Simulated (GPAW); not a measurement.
Consider ZrCl (P-3m1).

```xyz
4
Lattice="3.3472 0.0000 0.0000 -1.6736 2.8988 0.0000 0.0000 0.0000 9.5681" Properties=species:S:1:pos:R:3 pbc="T T T"
Zr    0.0000    1.9325    3.5294
Zr    1.6736    0.9663    6.0387
Cl    0.0000    1.9325    7.8368
Cl    1.6736    0.9663    1.7313
```

Absorber: atom 1, with 3 Cl at 2.64 Å (pyramidal, site symmetry 3m). Method: GPAW, LDA, excited-electron core hole (neutral cell), 16-atom cell with 6.7 Å between holes, 3×3×2 k points, dipole transitions, Gaussian full width 1.57 eV up to 4 eV, rising linearly to 3.5 eV at 25 eV.

Q: What does the Zr L₃ edge look like?

Main maxima up to 30 eV above the zero (height): 2.4 eV (3.45), 11.0 eV (0.72) and 20.0 eV (0.59). At an L edge the dipole rule selects empty d (and weakly s) states on the absorber, and the strong line at the onset measures the empty part of its d band. 

The Zr L₃ spectrum (energy from the lowest empty level; intensity scaled to a mean of 1 over the first 20 eV; polarised curves are means over the symmetry-equivalent atoms):

```
E (eV)  isotropic  ε ⊥ c  ε ∥ c
  -2.0       0.00   0.00   0.00
  -1.5       0.03   0.03   0.04
  -1.0       0.18   0.16   0.22
  -0.5       0.64   0.60   0.73
   0.0       1.47   1.41   1.59
   0.5       2.35   2.30   2.45
   1.0       2.83   2.78   2.93
   1.5       3.01   2.95   3.13
   2.0       3.28   3.21   3.43
   2.5       3.44   3.36   3.61
   3.0       3.12   3.07   3.23
   3.5       2.35   2.35   2.33
   4.0       1.44   1.49   1.34
   4.5       0.78   0.84   0.67
   5.0       0.49   0.54   0.39
   5.5       0.44   0.47   0.38
   6.0       0.45   0.46   0.44
   6.5       0.45   0.43   0.49
   7.0       0.45   0.41   0.51
   7.5       0.47   0.43   0.55
   8.0       0.53   0.50   0.60
   8.5       0.59   0.58   0.62
   9.0       0.63   0.64   0.61
   9.5       0.65   0.69   0.58
  10.0       0.68   0.73   0.59
  10.5       0.71   0.75   0.64
  11.0       0.72   0.74   0.68
  11.5       0.71   0.71   0.70
  12.0       0.68   0.67   0.69
  12.5       0.62   0.61   0.65
  13.0       0.56   0.54   0.59
  13.5       0.50   0.48   0.53
  14.0       0.45   0.44   0.47
  14.5       0.43   0.43   0.44
  15.0       0.43   0.43   0.42
  15.5       0.43   0.44   0.41
  16.0       0.45   0.47   0.42
  16.5       0.47   0.49   0.44
  17.0       0.50   0.52   0.46
  17.5       0.52   0.54   0.48
  18.0       0.54   0.56   0.51
  18.5       0.56   0.57   0.54
  19.0       0.57   0.57   0.57
  19.5       0.58   0.58   0.59
  20.0       0.59   0.58   0.60
  20.5       0.59   0.58   0.60
  21.0       0.58   0.57   0.60
  21.5       0.57   0.56   0.59
  22.0       0.57   0.55   0.59
  22.5       0.57   0.55   0.60
  23.0       0.57   0.55   0.60
  23.5       0.57   0.55   0.59
  24.0       0.56   0.55   0.58
  24.5       0.55   0.54   0.56
  25.0       0.53   0.53   0.53
  25.5       0.52   0.53   0.50
  26.0       0.51   0.52   0.49
  26.5       0.50   0.52   0.48
  27.0       0.50   0.51   0.47
  27.5       0.50   0.51   0.48
  28.0       0.51   0.51   0.49
  28.5       0.51   0.52   0.51
  29.0       0.53   0.52   0.53
  29.5       0.53   0.53   0.54
  30.0       0.54   0.53   0.56
  30.5       0.54   0.53   0.56
  31.0       0.53   0.51   0.56
  31.5       0.52   0.50   0.55
  32.0       0.50   0.49   0.53
```

Only the L₃ part is meant: spin–orbit coupling of the core level isn't computed and the L₂ copy isn't added. The script folds with a Gaussian, whereas the core hole's own line is a Lorentzian, so the onset is too steep and the first peak too high. The unit cell's mesh shows no gap over 0.35 eV. That is right for a metallic compound; for a small-gap or correlated insulator it would be the fault of the functional or of the assumed magnetic order, and the hole would be screened too well. The mesh is coarse (0.36 Å⁻¹ between points), so small maxima may be mesh ripples. The structure is a computed Materials Project entry and may be a hypothetical form.

Run times and hardware (GPAW, LDA, ZrCl, cutoff 430 eV), all on 4 MPI ranks of Arm Neoverse V2, shared host:

| run | atoms | k-mesh | spectrum's k-mesh | empty bands | core hole | wall time |
| --- | --- | --- | --- | --- | --- | --- |
| SCF | 4 | 9×9×3 | – | – | – | 43 s |
| core-level spectrum | 16 | 3×3×2 | 3×3×2 | 263 | XCH | 4.4 min |

[Banner, clock and machine lines of the logs are left out without a mark of their own.]

[Logs are printed without paths, hosts, clocks, repeated set-up lines and the standing remarks that a program may print on its own settings, such as how far it seeks lower states.]

[Hosts, paths, dates, database ids (printed as entryN), source tags and the programs' standing remarks are cut or masked in the printed files.]

[Lists of maxima count a maximum above −3 eV only where it reaches 4 % of the highest in the window and stands out from its surroundings by 2 % of it (1.5 % where it reaches 55 %); shoulders and weaker maxima are passed over, and of the rest the first, up to two pre-edge ones and the few strongest are named.]
